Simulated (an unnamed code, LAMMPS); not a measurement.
## A ladder of settings on amorphous P2O5 (63 atoms)

Aim: see how far forces, energy, pressure and gap of amorphous P2O5 (63 atoms) move when the settings change, and what each change costs. A setting counts as converged where the r.m.s. difference of forces stays under 1 % of the r.m.s. force.

Main program and level: unnamed code; Kohn-Sham DFT, PBE, PAW (set soft_2), plane waves.

Report form: the programs' logs are mostly left out.

## Step 1: Set-up

The cell holds 63 atoms: 18 P and 45 O. Cell: a = 9.401 Å, b = 9.401 Å, c = 9.401 Å, α = 90.0°, β = 90.0°, γ = 90.0°. 63 atoms (18 P, 45 O) placed at random at 2.37 g/cm³, melted at 5000 K for 10 ps at fixed volume with the Morse and Coulomb pair potential with partial charges (Pedone, Malavasi, Menziani, Cormack and Segre, J. Phys. Chem. B 110, 11780 (2006)). Quenched from 5000 K to 300 K at 10 K/ps and fixed volume, held 10 ps at zero pressure.

Limits known from the start: The quench rate of 10 K/ps is orders of magnitude faster than experiment, which tends to freeze in extra defects. The starting topology of bonds comes from the classical model, and needn't be the one that DFT or experiment would give. Only the Γ point is sampled in the main run, in a cell whose shortest periodic width is 9 Å.

## Step 2: The classical run that made the cell

A classical potential makes the cell, at a small fraction of what the same run would cost in DFT.

This step: classical MD, Morse and Coulomb pair potential with partial charges (Pedone, Malavasi, Menziani, Cormack and Segre, J. Phys. Chem. B 110, 11780 (2006)) (LAMMPS 22 Jul 2025 - Update 4).

File in.lmp:

```
# melt-quench of P18O45
units metal
atom_style charge
boundary p p p
region box block 0 9.6427 0 9.6427 0 9.6427
create_box 2 box
mass 1 30.9738   # P
mass 2 15.9990   # O
create_atoms 1 random 18 73643 NULL overlap 1.5 maxtry 2000
create_atoms 2 random 45 73650 NULL overlap 1.5 maxtry 2000
pair_style hybrid/overlay pedone 5.5 coul/long 8.0
pair_coeff * * coul/long
pair_coeff 1 2 pedone 0.831326 2.585833 1.800790 1   # P-O
pair_coeff 2 2 pedone 0.042395 1.379316 3.618701 22   # O-O
set type 1 charge 3
set type 2 charge -1.2
kspace_style pppm 1.0e-4
neigh_modify delay 0 every 1 check yes
thermo_style custom step time temp pe press density
thermo_modify norm yes
timestep 0.002
thermo 100
min_style cg
minimize 1e-4 1e-4 200 2000
reset_timestep 0
velocity all create 5000 73644 mom yes dist gaussian
fix lim all nve/limit 0.05
fix lan all langevin 5000 5000 0.2 73645 zero yes
thermo 500
run 1000 post no
unfix lim
unfix lan
thermo 833
fix md all nvt temp 5000 5000 0.2
run 5000 post no
unfix md
thermo 23500
fix md all nvt temp 5000 300 0.2
run 235000 post no
unfix md
thermo 1666
fix md all npt temp 300 300 0.2 iso 0 0 2
run 5000 post no
unfix md
write_dump all custom glass.dump id type xs ys zs modify sort id
```

Run with:

```sh
$ lmp -in in.lmp -log none -nocite
```

## Step 3: Plane-wave single point

The first run fixes the reference, at a cutoff of 420 eV.

File input.yaml:

```yaml
crystal:
  lattice:
    - [9.40114, 0.0, 0.0]
    - [0.0, 9.40114, 0.0]
    - [0.0, 0.0, 9.40114]
  atoms:
    - { symbol: P, position: [0.04487, 0.36507, 0.62321] }
    - { symbol: P, position: [0.55931, 0.80363, 0.27312] }
    - { symbol: P, position: [0.445, 0.60249, 0.88648] }
    - { symbol: P, position: [0.11171, 0.678, 0.26872] }
    - { symbol: P, position: [0.10506, 0.26129, 0.09243] }
    - { symbol: P, position: [0.65793, 0.37592, 0.83447] }
    - { symbol: P, position: [0.07413, 0.01551, 0.88872] }
    - { symbol: P, position: [0.2939, 0.47601, 0.44856] }
[... 51 atom lines left out ...]
    - { symbol: O, position: [0.41349, 0.98228, 0.86497] }
    - { symbol: O, position: [0.41658, 0.74217, 0.28948] }
    - { symbol: O, position: [0.8097, 0.72337, 0.70829] }
    - { symbol: O, position: [0.28268, 0.63021, 0.88159] }
kpoints:
  mp_grid: { grid: [1, 1, 1] }
hamiltonian:
  xc: pbe
scf:
  occupations: { method: gaussian, width: 0.025 }
output:
  forces: true
  stress: true
  populations: true
  dos:
    method: { smearing: { sigma: 0.08 } }
    de: 0.1
    projected: { site_lists: { O: [O], P: [P] } }
  eigenvalues: true
  write_density: true
  write_potential: true
  volumetric_format: npy
  elf: true
```

Run with:

```sh
$ dft run input.yaml --threads 4 --pin off --max-ram 8192MiB --backend cpu --events-out ev --progress --plain --runs-dir out
```

Wall time 21 s (4 threads of AMD EPYC 7571, shared host); peak memory 0.95 GiB.

The program notes that the exchange-correlation potential is rough where the density is thin.

Read from the output:

```yaml
free_energy: -39129.5182 eV
free_energy_per_atom: -621.1035 eV/atom
scf_cycles: 11
pressure: 2.243 GPa
r_m_s_force_component: 1.97 eV/Å
longest_force: 8.519 eV/Å
fermi_energy: 5.047 eV
spacing_of_highest_filled_and_lowest_empty_level: 0.57 eV
spilling_of_the_projection: 0.01893
```

The r.m.s. force component of 2.0 eV/Å and the pressure of 2.2 GPa set the scale for the differences below.

## Step 4: Dispersion D4

Semilocal functionals miss long-range dispersion, so a term for it is added. Such a term doesn't depend on the density, so the levels stay.

This step: Kohn-Sham DFT, PBE+D4, PAW (set soft_2), plane waves (unnamed code).

input.yaml, the sections that differ from step 3:

```yaml
hamiltonian:
  xc: pbe
  dispersion: d4
output:
  forces: true
  stress: true
  populations: true
  dos:
    method: { smearing: { sigma: 0.1 } }
    de: 0.1
    projected: { site_lists: { O: [O], P: [P] } }
  eigenvalues: true
# crystal, kpoints, scf: as in step 3
```

Elapsed: 20 s, on 4 threads; peak memory 0.95 GiB.

Forces differ from the reference by 13 meV/Å r.m.s., 0.68 % of their size; the pressure by -2.0 GPa.

## Step 5: Support functions high

The cell is solved in localised support functions.

This step: Kohn-Sham DFT, PBE, PAW (set soft_2), localised support functions (high) (unnamed code).

input.yaml: that of step 4 with these lines changed.

```diff
@@ -11,5 +11,6 @@
   xc: pbe
-  dispersion: d4
 scf:
   occupations: { method: gaussian, width: 0.025 }
+  eigensolver: { kind: { support_functions: { accuracy: high } } }
+  max_iter: 150
 output:
```

Run time: 8.5 s. Hardware: 4 threads; peak memory 0.51 GiB.

The run ended with an error.

The program's message: “Error: memory limit exceeded: the `scf loop` phase needs 10.70 GiB against the run's memory maximum of 8.00 GiB; largest carriers: support functions 7.77 GiB, kept support functions 1.29 GiB, density …”

The refusal is over memory: the job needs 10.70 GiB where 8.00 GiB were allowed.

## Step 6: Own harder PAW set (930 eV)

The potentials are swapped, which tests an error that a higher cutoff doesn't remove. Both sets freeze the same number of core electrons. Besides, the cutoff goes from 420 to 930 eV.

This step: Kohn-Sham DFT, PBE, PAW (dft set), plane waves (unnamed code).

input.yaml, the sections that differ from step 5:

```yaml
hamiltonian:
  xc: pbe
  pseudopotentials: { kind: paw, source: dft }
scf:
  occupations: { method: gaussian, width: 0.025 }
output:
  forces: true
  stress: true
  populations: true
  dos:
    method: { smearing: { sigma: 0.08 } }
    de: 0.1
    projected: { site_lists: { O: [O], P: [P] } }
  eigenvalues: true
# crystal, kpoints: as in step 5
```

It took 58 s on 4 threads; peak memory 2.6 GiB.

Keys that differ from the reference: hamiltonian.pseudopotentials.kind = "paw" and hamiltonian.pseudopotentials.source = "dft".

Forces differ from the reference by 10 meV/Å r.m.s., 0.52 % of their size; the pressure by -0.033 GPa and the gap by -0.0056 eV. It took 58 s and 12 cycles; the reference's time can't be set against it, since the two runs asked for unlike analyses.

## Step 7: Cutoff 500 eV

A higher cutoff tests whether the basis of the reference is converged. It goes from 420 to 500 eV.

This step: Kohn-Sham DFT, PBE, PAW (set soft_2), plane waves (unnamed code).

input.yaml: that of step 6 with these lines changed.

```diff
@@ -11,3 +11,2 @@
   xc: pbe
-  pseudopotentials: { kind: paw, source: dft }
 scf:
@@ -23 +22,3 @@
   eigenvalues: true
+basis:
+  ecutwfc: "500 eV"
```

The job ended after 26 s (4 threads; peak memory 1.2 GiB).

Forces differ from the reference by 1.1 meV/Å r.m.s., 0.055 % of their size, well within a tolerance of 1 %; the energy by -3.7 meV/atom and the pressure by +0.024 GPa.

## Step 8: K-mesh 2×2×2

A denser mesh tests the sampling of the Brillouin zone.

input.yaml, the sections that differ from step 7:

```yaml
kpoints:
  mp_grid: { grid: [2, 2, 2] }
output:
  forces: true
  stress: true
  populations: true
  dos:
    method: { smearing: { sigma: 0.1 } }
    de: 0.1
    projected: { site_lists: { O: [O], P: [P] } }
  eigenvalues: true
# crystal, hamiltonian, scf: as in step 7
# basis: removed
```

It took 2.2 min on 4 threads; peak memory 4.1 GiB; 8.6 min of CPU time.

Forces differ from the reference by 23 meV/Å r.m.s., 1.1 % of their size, over a tolerance of 1 %; the energy by -1.7 meV/atom, the pressure by -0.028 GPa and the gap by -0.053 eV. It took 2.2 min and 11 cycles; the reference's time can't be set against it, since the two runs asked for unlike analyses. This is the tighter run, so the reference isn't converged in this setting (nor is this run shown to be).

## Step 9: Accuracy high

The program's preset is set to high. The cutoff stays at 420 eV, so this doesn't test the plane-wave basis.

input.yaml, the sections that differ from step 8:

```yaml
kpoints:
  mp_grid: { grid: [1, 1, 1] }
output:
  forces: true
  stress: true
  populations: intrinsic
  dos:
    method: { smearing: { sigma: 0.08 } }
    de: 0.1
    projected: { site_lists: { O: [O], P: [P] } }
  eigenvalues: true
accuracy: high
# crystal, hamiltonian, scf: as in step 8
```

Wall time 22 s (4 threads); peak memory 1 GiB.

Forces differ from the reference by 0.011 meV/Å r.m.s., 5.0e-4 % of their size, well within a tolerance of 1 %.

## Step 10: With scf.lower_state_search = "off"

Changed here: scf.lower_state_search = "off".

input.yaml, the sections that differ from step 9:

```yaml
scf:
  occupations: { method: gaussian, width: 0.025 }
  lower_state_search: "off"
output:
  forces: true
  stress: true
  populations: intrinsic
  dos:
    method: { smearing: { sigma: 0.15 } }
    de: 0.1
    projected: { site_lists: { O: [O], P: [P] } }
  eigenvalues: true
# crystal, kpoints, hamiltonian: as in step 9
# accuracy: removed
```

Run time: 18 s. Hardware: 4 threads; peak memory 0.96 GiB; 66 s of CPU time.

Forces differ from the reference by 0 meV/Å r.m.s., 0 % of their size. The change had no effect here: energy, forces and cycles are those of the reference.

Runs without a result: support functions high (refused).

## Step 11: Cost against change

Each row is set against the plane-wave reference (Kohn-Sham DFT, PBE, PAW (set soft_2), plane waves; r.m.s. force component 1.97 eV/Å). Energies are set beside the reference only for runs with its functional, potentials and electron count. The program adds a Pulay correction for the finite basis to its stress, so pressure follows the cutoff otherwise than in a code without one. Times are for 4 threads of AMD EPYC 7571, shared host. The reference's time includes ELF and grids, which some other runs skip.

| run | Δ force, r.m.s. (meV/Å) | share of r.m.s. force (%) | Δ energy (meV/atom) | Δ pressure (GPa) | Δ gap (eV) | cycles | time | host memory (GiB) |
| --- | --- | --- | --- | --- | --- | --- | --- | --- |
| reference | - | - | - | - | - | 11 | 21 s | 0.95 |
| dispersion D4 | 13.4 | 0.681 | - | -2.01 | 0 | 11 | 20 s | 0.95 |
| own harder PAW set (930 eV) | 10.2 | 0.518 | - | -0.0326 | -0.0056 | 12 | 58 s | 2.6 |
| cutoff 500 eV | 1.08 | 0.0547 | -3.67 | 0.0238 | 8.0e-4 | 11 | 26 s | 1.2 |
| k-mesh 2×2×2 | 22.6 | 1.15 | -1.65 | -0.0276 | -0.0535 | 11 | 2.2 min | 4.1 |
| accuracy high | 0.011 | 5.0e-4 | 0 | 0 | 1.0e-4 | 14 | 22 s | 1.0 |
| scf.lower_state_search = "off" | 0 | 0 | 0 | 0 | 0 | 11 | 18 s | 0.96 |

## Step 12: The reference in detail

The comparisons rest on this run, so its electronic structure is set out here.

Neighbours are counted within 2.11 Å (O-P).

Length of the force by element and coordination:

| element | coordination | atoms | mean length of the force (eV/Å) | spread | least | most |
| --- | --- | --- | --- | --- | --- | --- |
| O | all | 45 | 2.07 | 0.979 | 0.185 | 4.23 |
| O | 1 | 15 | 1.28 | 0.537 | 0.185 | 2.22 |
| O | 2 | 30 | 2.47 | 0.908 | 0.748 | 4.23 |
| P | all | 18 | 4.91 | 1.86 | 2.64 | 8.52 |
| P | 4 | 16 | 4.92 | 1.95 | 2.64 | 8.52 |
| P | 5 | 1 | 5.62 | 0 | 5.62 | 5.62 |
| P | 6 | 1 | 4.03 | 0 | 4.03 | 4.03 |

Density of states as counts of states in windows of 1 eV (from the Fermi level), total and the larger projections:

| from (eV) | to (eV) | total | O p | P p | O s |
| --- | --- | --- | --- | --- | --- |
| -14 | -13 | 11.4 | 7.6 | 2.4 | 0.6 |
| -13 | -12 | 10.3 | 7.2 | 2.5 | 0.3 |
| -12 | -11 | 9.6 | 6.6 | 2.5 | 0.2 |
| -11 | -10 | 2.1 | 1.4 | 0.5 | 0.1 |
| -10 | -9 | 6.3 | 4.9 | 0.6 | 0.5 |
| -9 | -8 | 28.5 | 23.8 | 2.2 | 1.6 |
| -8 | -7 | 23.6 | 20.2 | 1.5 | 1.2 |
| -7 | -6 | 33.9 | 29.8 | 1.6 | 1.6 |
| -6 | -5 | 27.9 | 24.0 | 1.0 | 1.9 |
| -5 | -4 | 22.3 | 19.7 | 0.9 | 1.0 |
| -4 | -3 | 27.0 | 24.3 | 1.4 | 0.5 |
| -3 | -2 | 32.4 | 29.8 | 1.4 | 0.4 |
| -2 | -1 | 7.8 | 7.4 | 0.2 | 0.0 |
| -1 | 0 | 6.4 | 6.1 | 0.1 | 0.0 |
| 0 | 1 | 2.0 | 0.3 | 0.3 | 0.5 |
| 1 | 2 | 4.1 | 0.6 | 0.9 | 0.8 |
| 2 | 3 | 9.1 | 1.6 | 2.8 | 1.5 |
| 3 | 4 | 10.6 | 1.8 | 4.3 | 1.5 |
| 4 | 5 | 14.9 | 2.3 | 6.0 | 1.6 |

The curve was stored every 0.10 eV, coarse against its broadening of 0.08 eV, so these counts are rough.

Between -26 and -14 eV lie 105 more states.

The levels nearest the highest filled one (over half full), pooled over k-points and spins:

| level less the highest filled one (eV) | occupation |
| --- | --- |
| -1.17 | 2 |
| -0.814 | 2 |
| -0.802 | 2 |
| -0.486 | 2 |
| -0.287 | 2 |
| 0 | 2 |
| 0.57 | 0 |
| 1.48 | 0 |
| 1.99 | 0 |
| 2.38 | 0 |
| 2.54 | 0 |
| 2.91 | 0 |

Valence density in the bc plane at fractional x = 0.122, with atoms of P and O within 0.2 Å of it. It is the smooth field of the valence electrons, not physical close to the nuclei.

Ten steps, logarithmic in the rise over the least value, from '_' (0.0 e/Å³) to '@' (7.0 e/Å³), each cell a mean:
```
==**%%@@%%++--::::::::::..__..::====--==**##%%##++==
==++****++--..........______..--====--==##@@@@@@##++
--======::........::..______..--++++====**%%@@%%**++
++++==--......::====--..____..--==++==--==++++++====
****++==::..::==****++--..__..::----::::..::::::--==
##%%##++::..::==****++--..____........________..::==
##@@%%++::..::--++++==--..____________..........::==
++****--......--======--::..________..::====--::..--
::--::..____..::==++++==::..________::++####**--::::
......______..--++****++--..______..--**@@@@%%++--::
::....______..--++####**==..______..--**%%@@##**==--
==::..________::==**##++--..________::==******++--==
++==::..______..::====--::........__..::--==++--::==
====::..________....::..::------::....::==++++======
----::............____..::==**++==----==##%%##**==--
........::======::..__..--++##**++==++**@@@@@@**--::
______::==##%%##++::....::==++**++====**%%@@%%++::..
______::++%%@@@@**--..__..::--====::::++****++--..__
______::++##%%%%++--..____..::--==++++==----::..____
______::--++****==--::..____..--++####++--..________
____..::--==++======--::..__..==##@@@@##--..________
..::--==++==::--++**++==::....==%%@@@@##==..________
::==##%%##**====****++==::....--**####**--::........
--**@@@@@@**======++==--::....::==++++++========--::
```
Columns run along b (9.4 Å), rows up along c (9.4 Å). Atoms in or near the plane, at fractional coordinates: P at (0.68, 0.27), P at (0.26, 0.09), P at (0.92, 0.48), O at (0.82, 0.33), O at (0.68, 0.11), O at (0.86, 0.92), O at (0.80, 0.58), O at (0.24, 0.26), O at (0.13, 0.00).

Electrostatic potential energy in the bc plane at fractional x = 0.122, with atoms of P and O within 0.2 Å of it. With pseudopotentials it is smooth inside the atoms' cores, unlike the true potential.

Ten even steps from '_' (-57 eV) to '@' (11 eV), each cell a mean:
```
****--::--##%%%%@@@@@@@@@@@@@@%%++..__..++==--==####
..--++**%%@@@@@@@@@@@@@@@@@@@@##==______==::__::++==
__..++%%@@@@@@@@@@@@@@@@@@@@@@%%**::..--**==::--++::
::==##%%@@@@@@@@@@@@@@@@@@@@@@%%%%##**##%%%%##%%##++
##**%%@@@@@@@@@@%%##@@@@@@@@@@@@%%%%%%%%@@@@@@@@%%%%
++--++%%@@@@@@@@####%%@@@@@@@@@@@@@@@@@@@@@@@@@@@@@@
++--==%%@@@@@@@@%%%%%%@@@@@@@@@@@@@@@@@@@@@@@@@@@@@@
%%##%%@@@@@@@@%%######%%@@@@@@@@@@@@@@@@@@@@@@@@@@@@
@@@@@@@@@@@@@@%%**==++##%%@@@@@@@@@@@@@@**++%%@@@@@@
@@@@@@@@@@@@@@%%**==++##%%@@@@@@@@@@@@**--::==%%%%@@
%%@@@@@@@@@@@@%%##==--**%%@@@@@@@@@@@@##--::==++++**
##%%@@@@@@@@@@@@%%**++##%%@@@@@@@@@@@@@@%%**==____::
**%%@@@@@@@@@@@@@@@@%%%%@@@@@@@@@@@@@@@@@@##::____..
##%%@@@@@@@@@@@@@@@@@@@@@@@@@@@@@@@@@@@@%%##==..__--
%%@@@@@@@@@@@@@@@@@@@@@@@@%%####%%%%%%%%++--==****##
@@@@@@@@@@@@@@@@@@@@@@@@@@%%++++++====++::__::**%%%%
@@@@@@@@@@**==**@@@@@@@@@@%%##**::____::::::--##@@@@
@@@@@@@@%%==::--%%@@@@@@@@@@%%**..____..****%%@@@@@@
@@@@@@@@@@++--==%%@@@@@@@@@@%%##--__..==##%%@@@@@@@@
@@@@@@@@@@##++**%%@@@@@@@@@@@@%%**====##%%@@@@@@@@@@
@@@@@@@@%%==....==%%@@@@@@@@@@%%++..::**@@@@@@@@@@@@
@@@@@@%%##::____::##%%@@@@@@@@%%==....++%%@@@@@@@@@@
@@@@**====--____==##%%@@@@@@@@@@##----##%%@@@@@@@@@@
%%##--__::++++**##%%@@@@@@@@@@%%##++==++##%%%%%%@@%%
```
Columns run along b (9.4 Å; values clipped at the 3rd and 97th percentile), rows up along c (9.4 Å). Atoms in or near the plane, at fractional coordinates: P at (0.68, 0.27), P at (0.26, 0.09), P at (0.92, 0.48), O at (0.82, 0.33), O at (0.68, 0.11), O at (0.86, 0.92), O at (0.80, 0.58), O at (0.24, 0.26), O at (0.13, 0.00).

[end of part 1 of 2]

[Logs are printed without paths, hosts, clocks, repeated set-up lines and the standing remarks that a program may print on its own settings, such as how far it seeks lower states.]

[Hosts, paths, dates, database ids (printed as entryN), source tags and the programs' standing remarks are cut or masked in the printed files.]
